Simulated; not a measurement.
# Cu_Li (+1) in a 54-atom cell of LiF (Fm-3m)

Aim: the structure, spin and electronic states of Cu_Li in LiF (Fm-3m) with charge +1. The model is a cell of 54 host atoms with 1 Li taken out and 1 Cu put in.

Method: plane-wave PAW DFT, PBEsol; relaxation and single points of a defect supercell at fixed charge in a uniform background.

### 1. The structure

The cell holds 54 atoms: 26 Li, 27 F and 1 Cu. Its edges and angles: a = 8.499 Å, b = 8.499 Å, c = 8.499 Å, α = 60.0°, β = 60.0°, γ = 60.0°. It derives from LiF (space group Fm-3m). Nearest the centre at fractional (0.667, 0.667, 0.333): Cu51 at 0.00 Å, F28 at 2.00 Å, F34 at 2.00 Å, F32 at 2.00 Å, F44 at 2.00 Å, F46 at 2.00 Å, F50 at 2.00 Å, Li13 at 2.83 Å. The cell carries charge +1.

Known beforehand: the electronic dielectric constant, 2.09, and the static one, 9.46, from a response run on this crystal (DFPT, PBEsol) at that run's own cell.

The cell's shortest repeat is 8.5 Å.

Spin is on, and the cell's moment is fixed at 1 μB.

### 2. Geometry, PBEsol

Each atom starts 0.05 Å or so off its site in a random direction: a symmetric start keeps its symmetry, and would miss off-centre moves and Jahn–Teller distortions. Forces are taken at one point at (¼, ¼, ¼). The cell holds 1 electron fewer than the neutral one, with a uniform background that keeps it neutral on the whole. The electron count is odd, so at least one spin is unpaired; this run locks the moment at 1 μB.

The input, qp1_M1.relax/input.yaml:

```yaml
crystal:
  lattice:
    - [0.0, 6.00988155, 6.00988155]
    - [6.00988155, 0.0, 6.00988155]
    - [6.00988155, 6.00988155, 0.0]
  atoms:
    - { symbol: Li, position: [0.0, 0.0, 0.0] }
    - { symbol: F, position: [0.16666667, 0.16666667, 0.16666667] }
    - { symbol: Li, position: [0.0, 0.0, 0.33333333] }
    - { symbol: F, position: [0.16666667, 0.16666667, 0.5] }
    - { symbol: Li, position: [0.0, 0.0, 0.66666667] }
    - { symbol: F, position: [0.16666667, 0.16666667, 0.83333333] }
    - { symbol: Li, position: [0.0, 0.33333333, 0.0] }
    - { symbol: F, position: [0.16666667, 0.5, 0.16666667] }
    - { symbol: Li, position: [0.0, 0.33333333, 0.33333333] }
    - { symbol: F, position: [0.16666667, 0.5, 0.5] }
    - { symbol: Li, position: [0.0, 0.33333333, 0.66666667] }
    - { symbol: F, position: [0.16666667, 0.5, 0.83333333] }
    - { symbol: Li, position: [0.0, 0.66666667, 0.0] }
    - { symbol: F, position: [0.16666667, 0.83333333, 0.16666667] }
    - { symbol: Li, position: [0.0, 0.66666667, 0.33333333] }
    - { symbol: F, position: [0.16666667, 0.83333333, 0.5] }
    - { symbol: Li, position: [0.0, 0.66666667, 0.66666667] }
    - { symbol: F, position: [0.16666667, 0.83333333, 0.83333333] }
    - { symbol: Li, position: [0.33333333, 0.0, 0.0] }
    - { symbol: F, position: [0.5, 0.16666667, 0.16666667] }
    - { symbol: Li, position: [0.33333333, 0.0, 0.33333333] }
    - { symbol: F, position: [0.5, 0.16666667, 0.5] }
    - { symbol: Li, position: [0.33333333, 0.0, 0.66666667] }
    - { symbol: F, position: [0.5, 0.16666667, 0.83333333] }
    - { symbol: Li, position: [0.33333333, 0.33333333, 0.0] }
    - { symbol: F, position: [0.5, 0.5, 0.16666667] }
    - { symbol: Li, position: [0.33333333, 0.33333333, 0.33333333] }
    - { symbol: F, position: [0.5, 0.5, 0.5] }
    - { symbol: Li, position: [0.33333333, 0.33333333, 0.66666667] }
    - { symbol: F, position: [0.5, 0.5, 0.83333333] }
    - { symbol: Li, position: [0.33333333, 0.66666667, 0.0] }
    - { symbol: F, position: [0.5, 0.83333333, 0.16666667] }
    - { symbol: Li, position: [0.33333333, 0.66666667, 0.33333333] }
    - { symbol: F, position: [0.5, 0.83333333, 0.5] }
    - { symbol: Li, position: [0.33333333, 0.66666667, 0.66666667] }
    - { symbol: F, position: [0.5, 0.83333333, 0.83333333] }
    - { symbol: Li, position: [0.66666667, 0.0, 0.0] }
    - { symbol: F, position: [0.83333333, 0.16666667, 0.16666667] }
    - { symbol: Li, position: [0.66666667, 0.0, 0.33333333] }
    - { symbol: F, position: [0.83333333, 0.16666667, 0.5] }
    - { symbol: Li, position: [0.66666667, 0.0, 0.66666667] }
    - { symbol: F, position: [0.83333333, 0.16666667, 0.83333333] }
    - { symbol: Li, position: [0.66666667, 0.33333333, 0.0] }
    - { symbol: F, position: [0.83333333, 0.5, 0.16666667] }
    - { symbol: Li, position: [0.66666667, 0.33333333, 0.33333333] }
    - { symbol: F, position: [0.83333333, 0.5, 0.5] }
    - { symbol: Li, position: [0.66666667, 0.33333333, 0.66666667] }
    - { symbol: F, position: [0.83333333, 0.5, 0.83333333] }
    - { symbol: Li, position: [0.66666667, 0.66666667, 0.0] }
    - { symbol: F, position: [0.83333333, 0.83333333, 0.16666667] }
    - { symbol: Cu, position: [0.66666667, 0.66666667, 0.33333333], spin: 1.0 }
    - { symbol: F, position: [0.83333333, 0.83333333, 0.5] }
    - { symbol: Li, position: [0.66666667, 0.66666667, 0.66666667] }
    - { symbol: F, position: [0.83333333, 0.83333333, 0.83333333] }
  host:
    repeats: [3, 3, 3]
    atoms:
      - { symbol: Li, position: [0.0, 0.0, 0.0] }
      - { symbol: F, position: [0.5, 0.5, 0.5] }
total_charge: 1
basis:
  ecutwfc: 420
  xc_grid: 2
hamiltonian:
  xc: pbesol
  pseudopotentials: { kind: paw, paw: { folder: soft_1 }, xc_functional: pbe }
kpoints:
  mp_grid: { grid: [1, 1, 1], shift: [0.25, 0.25, 0.25] }
magnetization:
  spin_polarized: true
  initial_magnetization: 1
  spin_locking: { lock_magnetization: hard }
scf:
  occupations: { method: fixed }
  max_iter: 100
output:
  forces: true
  charged_corrections:
    epsilon: 2.09
    static_epsilon: 9.46
    defect_position: [0.666667, 0.666667, 0.333333]
relax:
  f_tol: 0.02
  max_steps: 80
  random_displacement: { amplitude: 0.05, seed: 3971 }
checkpoint:
  write: "../qp1_M1.relax.run"
  compress: false
  write_wavefunctions: true
  write_every: 100000
```

Run with:

```bash
$ dft run input.yaml --threads 4 --pin off --max-ram 7536MiB --backend cpu --events-out ev --progress --plain --runs-dir out
```

Numbers of over 12 decimals in the logs are rounded to 6 here.

Log:

```text
[... repeated set-up lines and file paths are left out, and long positions are rounded to six places ...]
Engine: dft, aarch64-unknown-linux-gnu
Pseudopotentials: kind: paw
Pseudopotential: Li, paw, valence charge 3, recommended cutoff 420 eV (normal), soft_1/Li.paw
Pseudopotential: F, paw, valence charge 7, recommended cutoff 420 eV (normal), soft_1/F.paw
Pseudopotential: Cu, paw, valence charge 19, recommended cutoff 420 eV (normal), soft_1/Cu.paw
Functional definition: PBEsol
  exchange = pbesol_x
  correlation = pbesol_c
Crystal: 54 atoms, lattice volume = 434.138 Å³
Basis set: ecut = 420 eV, 8441 PW (Γ), exchange–correlation on 120×120×120 points (8 copies of the dense FFT grid, shifted against one another)
Bands: 197, of which v1, the nominal top of the filled ones, is band 143 counted from 1 (142 counted from 0)
Symmetry: 1 space group operations
k-points: 1
Non-local potential: Li, projectors of the file, l = 0: 3, l = 1: 2, l = 2: 1
Non-local potential: F, projectors of the file, l = 0: 2, l = 1: 2, l = 2: 1
Non-local potential: Cu, projectors of the file, l = 0: 3, l = 1: 2, l = 2: 3, l = 3: 1
PAW form: soft (Blöchl's): semilocal exchange-correlation on the pseudo side does not see the compensation charge
PAW frozen core: F, regenerated for the run's functional, and the local potential with it (the file was generated under x = pbe(κ = 0.804, μ = 0.219515), c = pbe(β = 0.066725))
PAW frozen core: Cu, regenerated for the run's functional, and the local potential with it (the file was generated under x = pbe(κ = 0.804, μ = 0.219515), c = pbe(β = 0.066725))
PAW one-centre angular grid: Li, 110 points (default); XC on 64 Gauss nodes
PAW one-centre angular grid: F, 110 points (default); XC on 64 Gauss nodes
PAW one-centre angular grid: Cu, 590 points (default); XC on 64 Gauss nodes
Initial density: superposition of atomic densities (chi_scale 0.1, normalization cell, long waves kept (reshape's long-wave potential 0.76 eV rms))
Starting moments: Σ|m| = 1 μB on 1 of 54 sites
Initial wavefunctions: pseudopotential atomic-orbital guess
Functional: x = pbesol(κ = 0.804, μ = 0.123457), c = pbesol(β = 0.046)
SCF iter   1: F=—  HF=-33586.137170 eV  |F-HF|=—  |Δ(HF+E_count)|=         —  Δρ=1.07e-1 (↑6.00e-2 ↓1.07e-1)  dr2=8.75e1  dr2_m=2.80e0  M=1.000 μB ∫|m|=1.067 μB  β_m=0.30  ethr=3.10e-3  ⟨swp⟩=5.0  Hψ=1360  notcnv=0  defer=102
preconditioner: auto → Resta (q_TF=auto, 2.543 Å⁻¹)  ε∞=2.8  [insulator: Δε(μ)=0.044 eV  Ē_g=19.801 eV  n_scr=112 (ndim 8)  ℏωp=26.7 eV  f_vac=0.000  ε∞_Penn≈2.8]
spin=Collinear: Resta preconditioning applied to the charge; magnetization (m = ρ↑ − ρ↓) channel mixes plain (no charge-response kernel on spin).
SCF iter   2: F=—  HF=-33564.391075 eV  |F-HF|=—  |Δ(HF+E_count)|=    2.17e1  Δρ=6.12e-2 (↑2.81e-2 ↓6.12e-2)  dr2=2.85e1  dr2_m=1.62e0  M=1.000 μB ∫|m|=1.073 μB  β_m=0.44  ethr=3.10e-3  ⟨swp⟩=3.5  Hψ=892  notcnv=0  defer=96
SCF iter   3: F=—  HF=-33561.978997 eV  |F-HF|=—  |Δ(HF+E_count)|=    2.41e0  Δρ=4.70e-2 (↑1.75e-2 ↓4.70e-2)  dr2=8.64e0  dr2_m=1.36e0  M=1.000 μB ∫|m|=1.131 μB  β_m=0.40  ethr=3.10e-3  ⟨swp⟩=3.5  Hψ=717  notcnv=0  defer=96
SCF iter   4: F=—  HF=-33560.930169 eV  |F-HF|=—  |Δ(HF+E_count)|=    1.05e0  Δρ=2.57e-2 (↑9.41e-3 ↓2.57e-2)  dr2=1.69e0  dr2_m=6.68e-1  M=1.000 μB ∫|m|=1.119 μB  β_m=0.46  ethr=3.03e-3  ⟨swp⟩=2.5  Hψ=700  notcnv=0  defer=105
SCF iter   5: F=—  HF=-33561.542545 eV  |F-HF|=—  |Δ(HF+E_count)|=   6.12e-1  Δρ=2.27e-2 (↑6.48e-3 ↓2.27e-2)  dr2=1.21e0  dr2_m=4.93e-1  M=1.000 μB ∫|m|=1.092 μB  β_m=0.47  ethr=5.94e-4  ⟨swp⟩=2.0  Hψ=561  notcnv=0  defer=105
SCF iter   6: F=—  HF=-33561.985629 eV  |F-HF|=—  |Δ(HF+E_count)|=   4.43e-1  Δρ=1.96e-2 (↑4.91e-3 ↓1.96e-2)  dr2=1.05e0  dr2_m=3.03e-1  M=1.000 μB ∫|m|=1.086 μB  β_m=0.73  ethr=4.23e-4  ⟨swp⟩=2.0  Hψ=584  notcnv=0  defer=105
SCF iter   7: F=—  HF=-33562.104639 eV  |F-HF|=—  |Δ(HF+E_count)|=   1.19e-1  Δρ=1.85e-2 (↑3.47e-3 ↓1.85e-2)  dr2=4.89e-1  dr2_m=3.33e-1  M=1.000 μB ∫|m|=1.071 μB  β_m=0.52  ethr=3.67e-4  ⟨swp⟩=2.5  Hψ=653  notcnv=0  defer=103
SCF iter   8: F=—  HF=-33562.059695 eV  |F-HF|=—  |Δ(HF+E_count)|=   4.49e-2  Δρ=1.78e-2 (↑1.23e-3 ↓1.78e-2)  dr2=3.66e-1  dr2_m=3.18e-1  M=1.000 μB ∫|m|=1.070 μB  β_m=0.37  ethr=1.71e-4  ⟨swp⟩=2.0  Hψ=416  notcnv=0  defer=105
SCF iter   9: F=—  HF=-33562.022254 eV  |F-HF|=—  |Δ(HF+E_count)|=   3.74e-2  Δρ=1.65e-2 (↑6.37e-4 ↓1.65e-2)  dr2=3.06e-1  dr2_m=2.70e-1  M=1.000 μB ∫|m|=1.082 μB  β_m=0.21  ethr=1.28e-4  ⟨swp⟩=2.0  Hψ=305  notcnv=0  defer=97
SCF iter  10: F=-33561.790703 eV  HF=-33562.117617 eV  |F-HF|=3.27e-1  |Δ(HF+E_count)|=   9.54e-2  Δρ=1.65e-2 (↑1.70e-3 ↓1.65e-2)  dr2=4.02e-1  dr2_m=2.61e-1  M=1.000 μB ∫|m|=1.068 μB  β_m=0.40  ethr=1.07e-4  ⟨swp⟩=2.5  Hψ=534  notcnv=0  defer=105
SCF iter  11: F=-33561.878949 eV  HF=-33562.055909 eV  |F-HF|=1.77e-1  |Δ(HF+E_count)|=   6.17e-2  Δρ=1.45e-2 (↑3.66e-4 ↓1.45e-2)  dr2=2.42e-1  dr2_m=2.10e-1  M=1.000 μB ∫|m|=1.069 μB  β_m=0.46  ethr=1.07e-4  ⟨swp⟩=2.0  Hψ=414  notcnv=0  defer=102
SCF iter  12: F=-33561.918616 eV  HF=-33562.011817 eV  |F-HF|=9.32e-2  |Δ(HF+E_count)|=   4.41e-2  Δρ=1.04e-2 (↑2.38e-4 ↓1.04e-2)  dr2=1.25e-1  dr2_m=1.07e-1  M=1.000 μB ∫|m|=1.057 μB  β_m=0.46  ethr=8.50e-5  ⟨swp⟩=2.0  Hψ=448  notcnv=0  defer=97
SCF iter  13: F=-33561.855178 eV  HF=-33562.014767 eV  |F-HF|=1.60e-1  |Δ(HF+E_count)|=   2.95e-3  Δρ=1.37e-2 (↑1.50e-4 ↓1.37e-2)  dr2=2.19e-1  dr2_m=1.87e-1  M=1.000 μB ∫|m|=1.065 μB  β_m=0.42  ethr=4.38e-5  ⟨swp⟩=1.5  Hψ=302  notcnv=0  defer=93
SCF iter  14: F=-33561.891640 eV  HF=-33562.022336 eV  |F-HF|=1.31e-1  |Δ(HF+E_count)|=   7.57e-3  Δρ=1.24e-2 (↑1.01e-4 ↓1.24e-2)  dr2=1.79e-1  dr2_m=1.53e-1  M=1.000 μB ∫|m|=1.070 μB  β_m=0.31  ethr=4.38e-5  ⟨swp⟩=2.0  Hψ=303  notcnv=0  defer=94
SCF iter  15: F=-33561.900490 eV  HF=-33562.015963 eV  |F-HF|=1.15e-1  |Δ(HF+E_count)|=   6.37e-3  Δρ=1.15e-2 (↑5.13e-5 ↓1.15e-2)  dr2=1.57e-1  dr2_m=1.32e-1  M=1.000 μB ∫|m|=1.069 μB  β_m=0.66  ethr=4.38e-5  ⟨swp⟩=1.0  Hψ=410  notcnv=0  defer=93
SCF iter  16: F=-33562.000277 eV  HF=-33562.011348 eV  |F-HF|=1.11e-2  |Δ(HF+E_count)|=   4.61e-3  Δρ=3.50e-3 (↑7.34e-5 ↓3.50e-3)  dr2=1.46e-2  dr2_m=1.22e-2  M=1.000 μB ∫|m|=1.055 μB  β_m=0.74  ethr=4.38e-5  ⟨swp⟩=1.0  Hψ=301  notcnv=0  defer=93
SCF iter  17: F=-33561.978404 eV  HF=-33562.011653 eV  |F-HF|=3.32e-2  |Δ(HF+E_count)|=   3.05e-4  Δρ=6.24e-3 (↑3.34e-5 ↓6.24e-3)  dr2=4.57e-2  dr2_m=3.88e-2  M=1.000 μB ∫|m|=1.058 μB  β_m=0.30  ethr=5.13e-6  ⟨swp⟩=1.5  Hψ=302  notcnv=0  defer=93  recentre
[...]
relax step  10: F+E_penalty+E_count = -33562.62672955 eV  Δ(F+E_penalty+E_count) = -3.380e-3 eV  max|allowed force component| = 7.223e-2 eV/Å  Δτ_max = 0.0104 Å  (7 SCF iters, dr2 threshold 2.47e-6 eV, accepted)
relax step  11: F+E_penalty+E_count = -33562.61625530 eV  Δ(F+E_penalty+E_count) = +1.047e-2 eV  max|allowed force component| = 2.316e-1 eV/Å  Δτ_max = 0.0809 Å  (8 SCF iters, dr2 threshold 2.12e-6 eV, rejected (line search))
relax step  12: F+E_penalty+E_count = -33562.63634709 eV  Δ(F+E_penalty+E_count) = -9.618e-3 eV  max|allowed force component| = 4.041e-2 eV/Å  Δτ_max = 0.0404 Å  (9 SCF iters, accepted)
relax step  13: F+E_penalty+E_count = -33562.63606831 eV  Δ(F+E_penalty+E_count) = +2.788e-4 eV  max|allowed force component| = 5.979e-2 eV/Å  Δτ_max = 0.0284 Å  (8 SCF iters, dr2 threshold 5.11e-7 eV, rejected (line search))
SCF iter   1: F=—  HF=-33562.637910 eV  |F-HF|=—  |Δ(HF+E_count)|=         —  Δρ=2.52e-3 (↑6.21e-4 ↓2.52e-3)  dr2=8.60e-3  dr2_m=5.59e-3  M=1.000 μB ∫|m|=1.089 μB  β_m=0.30  ethr=5.69e-5  ⟨swp⟩=4.0  Hψ=679  notcnv=0  defer=105
SCF iter   2: F=—  HF=-33562.637014 eV  |F-HF|=—  |Δ(HF+E_count)|=   8.96e-4  Δρ=9.25e-4 (↑4.57e-4 ↓9.25e-4)  dr2=1.59e-3  dr2_m=5.66e-4  M=1.000 μB ∫|m|=1.092 μB  β_m=0.37  ethr=3.02e-6  ⟨swp⟩=2.0  Hψ=557  notcnv=0  defer=105
SCF iter   3: F=—  HF=-33562.637120 eV  |F-HF|=—  |Δ(HF+E_count)|=   1.06e-4  Δρ=3.57e-4 (↑2.34e-4 ↓3.57e-4)  dr2=3.87e-4  dr2_m=5.68e-5  M=1.000 μB ∫|m|=1.092 μB  β_m=0.54  ethr=5.59e-7  ⟨swp⟩=1.5  Hψ=444  notcnv=0  defer=93
SCF iter   4: F=—  HF=-33562.637205 eV  |F-HF|=—  |Δ(HF+E_count)|=   8.46e-5  Δρ=8.58e-5 (↑5.00e-5 ↓8.58e-5)  dr2=3.17e-5  dr2_m=5.06e-6  M=1.000 μB ∫|m|=1.092 μB  β_m=0.61  ethr=1.36e-7  ⟨swp⟩=2.0  Hψ=526  notcnv=0  defer=93
SCF iter   5: F=—  HF=-33562.637778 eV  |F-HF|=—  |Δ(HF+E_count)|=   5.73e-4  Δρ=2.67e-5 (↑1.41e-5 ↓2.67e-5)  dr2=2.35e-6  dr2_m=4.03e-7  M=1.000 μB ∫|m|=1.092 μB  β_m=0.76  ethr=1.11e-8  ⟨swp⟩=2.0  Hψ=526  notcnv=0  defer=93
SCF iter   6: F=—  HF=-33562.637779 eV  |F-HF|=—  |Δ(HF+E_count)|=   1.06e-6  Δρ=1.75e-5 (↑7.81e-6 ↓1.75e-5)  dr2=1.43e-6  dr2_m=1.34e-7  M=1.000 μB ∫|m|=1.092 μB  β_m=0.60  ethr=8.25e-10  ⟨swp⟩=2.0  Hψ=586  notcnv=0  defer=93
SCF iter   7: F=—  HF=-33562.637779 eV  |F-HF|=—  |Δ(HF+E_count)|=   3.28e-7  Δρ=4.81e-6 (↑2.46e-6 ↓4.81e-6)  dr2=1.06e-7  dr2_m=1.00e-8  M=1.000 μB ∫|m|=1.092 μB  β_m=0.60  ethr=5.03e-10  ⟨swp⟩=2.0  Hψ=586  notcnv=0  defer=93
SCF iter   8: F=-33562.637779 eV  HF=-33562.637779 eV  |F-HF|=2.42e-9  |Δ(HF+E_count)|=   5.00e-9  Δρ=8.61e-7 (↑7.97e-7 ↓8.61e-7)  dr2=5.92e-9  dr2_m=2.05e-10  M=1.000 μB ∫|m|=1.092 μB  ethr=3.51e-11  ⟨swp⟩=3.0  Hψ=972  notcnv=0
SCF 14 converged in 8 iterations: F = -33562.637779 eV  dr2 = 5.92e-9
relax step  14: F+E_penalty+E_count = -33562.63777875 eV  Δ(F+E_penalty+E_count) = -1.432e-3 eV  max|allowed force component| = 1.306e-2 eV/Å  Δτ_max = 0.0139 Å  (8 SCF iters, accepted)
NSCF: frozen V_eff on 1 k-points
the band table was solved once a step of the walk had ended and its energy, with any forces and stress, was formed, with the checks that follow a solve (1836 applications of the Hamiltonian). They found nothing against the state; [...]
SCF converged after 8 iterations
Stability checked in part: among states of this total moment the steps that led to this state did not find it unstable. No probe was made; neither looks for a lower state of another moment (fixed_total_moment; see scf.lower_state_search)
Magnetization: 1.0000 μB (143.0000 up, 142.0000 down)
Absolute magnetization: 1.0762 μB (∫|ρ↑−ρ↓|, with the PAW one-centre terms)
Spin contamination: 0.0007 ħ² per cell (⟨S²⟩ above its minimum at these occupations)
Per-site moments (μB) at R_I (Å): [(0.000552505, 0.812166), (0.000674482, 0.803937), (-4.8817685465111425e-6, 0.825826), [... 51 left out ...]
Free energy (F): -33562.637779 eV
Harris-Foulkes:  -33562.637779 eV  (|F-HF|=2.42e-9)
Internal energy: -33562.637779 eV  (E = F + TS)
E sigma→0 (E₀):  -33562.637779 eV
Fermi energy:    3.746245 (↑ 3.265403, ↓ 3.746245) eV
--- Per-component energies (eV) ---
  E_band       = -3563.023659
  E_kinetic    = 6051.523308
  E_local      = -24211.506385  (includes V_loc(G=0)·N_el)
  E_nonlocal   = 2751.055409
  E_hartree    = 9014.371422
  E_xc         = -2367.308601
  E_vxc        = -3058.351165  (∫ρ·V_xc dr)
  E_paw        = -7714.646479  (= ΣΔE_a)
  E_vpaw       = -3124.513265  (= ΣTr[D̂ρ^β])
  E_aug_tail   = 0.026386  (compensation charges beyond the density's cutoff)
  E_ewald      = -17087.504993
  E_core_change = 1.352155  (= ΣΔE_core)
  E_smearing   = -0.000000  (= −TS)
  E_closure    = -0.000000  (closes the sum)
  E_deformation_potential = 16.011538  (in the stress; not in F)
  Σ components = -33562.637779   (vs F -33562.637779, Δ=0.00e0)
--- Forces (eV/Å), atoms counted from 1 ---
  atom   1  Li     0.00209203     0.00081976     0.00586214
  atom   2  F      0.00080823    -0.00245302     0.00038782
  [... 25 atoms left out ...]
  atom  28  F      0.00394429     0.00074860     0.00781666
  [... 3 atoms left out ...]
  atom  32  F     -0.00293669    -0.01305552     0.00114338
  [... 1 atom left out ...]
  atom  34  F     -0.00829614     0.00319904    -0.00516670
  atom  35  Li     0.00468646    -0.00133898     0.00047277
  [... 8 atoms left out ...]
  atom  44  F      0.00671972    -0.00251866     0.00468352
  [... 1 atom left out ...]
  atom  46  F     -0.00011241     0.01022503     0.00143422
  atom  47  Li     0.00019038     0.00356684     0.00259103
  [... 2 atoms left out ...]
  atom  50  F     -0.00547739    -0.00011280    -0.00953222
  atom  51  Cu     0.00217689    -0.00006366     0.00015873
  [... 1 atom left out ...]
  atom  53  Li    -0.00173063     0.00150131     0.00088160
  [... 1 atom left out ...]
  max |Σ_I F_I| component: 1.40e-5 eV/Å
--- Charged-cell corrections in eV (Makov–Payne, q = +1.000 e, ε = 9.460) ---
  F (periodic)     = -33562.637779  (uncorrected; the corrections below are reported, never added to it)
  E_corr1          = +0.290309  (monopole, q²α_M/2εL)
  F Makov-Payne    = -33562.347469  (F + E_corr1; no measured alignment; for a localised charge, not one spread in a band: unchecked)
  no potential alignment in this run, which stands beside a crystal: run the host's input off dft write-host-input, and read the two finished runs by dft place-levels (neither reads a slab, a wire or a sheet, whose cell leaves a vacuum)
--- Band table (eV) ---
  k-point 0 ↑: bands = ["-108.5776", "-66.6738", "-66.5654", "-65.0327", [... 189 left out ...] "18.7935", "18.8531", "18.8749", "19.2388"]
  k-point 0 ↓: bands = ["-107.6181", "-65.4363", "-65.3907", "-64.6655", [... 189 left out ...] "18.7976", "18.8588", "18.8783", "19.2415"]
--- Relaxed structure (14 steps of the walk, 11 accepted, 0 SCFs on fresh bases) ---
  F+E_penalty+E_count = -33562.63777875 eV   max|allowed force component| = 1.306e-2 eV/Å
  atoms:
    - { symbol: Li, position: [0.002960, 0.002641, -0.002149] }
    - { symbol: F, position: [0.171509, 0.161689, 0.166557] }
    [... 25 atoms left out ...]
    - { symbol: F, position: [0.505711, 0.505200, 0.495243] }
    [... 3 atoms left out ...]
    - { symbol: F, position: [0.506667, 0.826646, 0.174031] }
    [... 1 atom left out ...]
    - { symbol: F, position: [0.488471, 0.845265, 0.512698] }
    - { symbol: Li, position: [0.324860, 0.671723, 0.676154] }
    [... 8 atoms left out ...]
    - { symbol: F, position: [0.844984, 0.487688, 0.155509] }
    [... 1 atom left out ...]
    - { symbol: F, position: [0.826744, 0.506236, 0.494386] }
    - { symbol: Li, position: [0.666453, 0.324081, 0.676358] }
    [... 2 atoms left out ...]
    - { symbol: F, position: [0.827746, 0.827769, 0.173010] }
    - { symbol: Cu, position: [0.666795, 0.666412, 0.334115] }
    [... 1 atom left out ...]
    - { symbol: Li, position: [0.661017, 0.672276, 0.676178] }
    [... 1 atom left out ...]
```

Elapsed: 2.9 min, on 4 threads of Arm Neoverse V1, shared host; peak memory 1.3 GiB; 11 min of CPU time.

(Part 1 of 2 ends here.)

[Logs are printed without paths, hosts, clocks, repeated set-up lines and the standing remarks that a program may print on its own settings, such as how far it seeks lower states.]

[Hosts, paths, dates, database ids (printed as entryN), source tags and the programs' standing remarks are cut or masked in the printed files.]

[A defect's name tells the site on which it was built; relaxed atoms can leave that site.]

[For some hosts the program warned that the k-mesh of the response run may be too coarse for force constants and the static dielectric constant; such warnings are not shown here.]
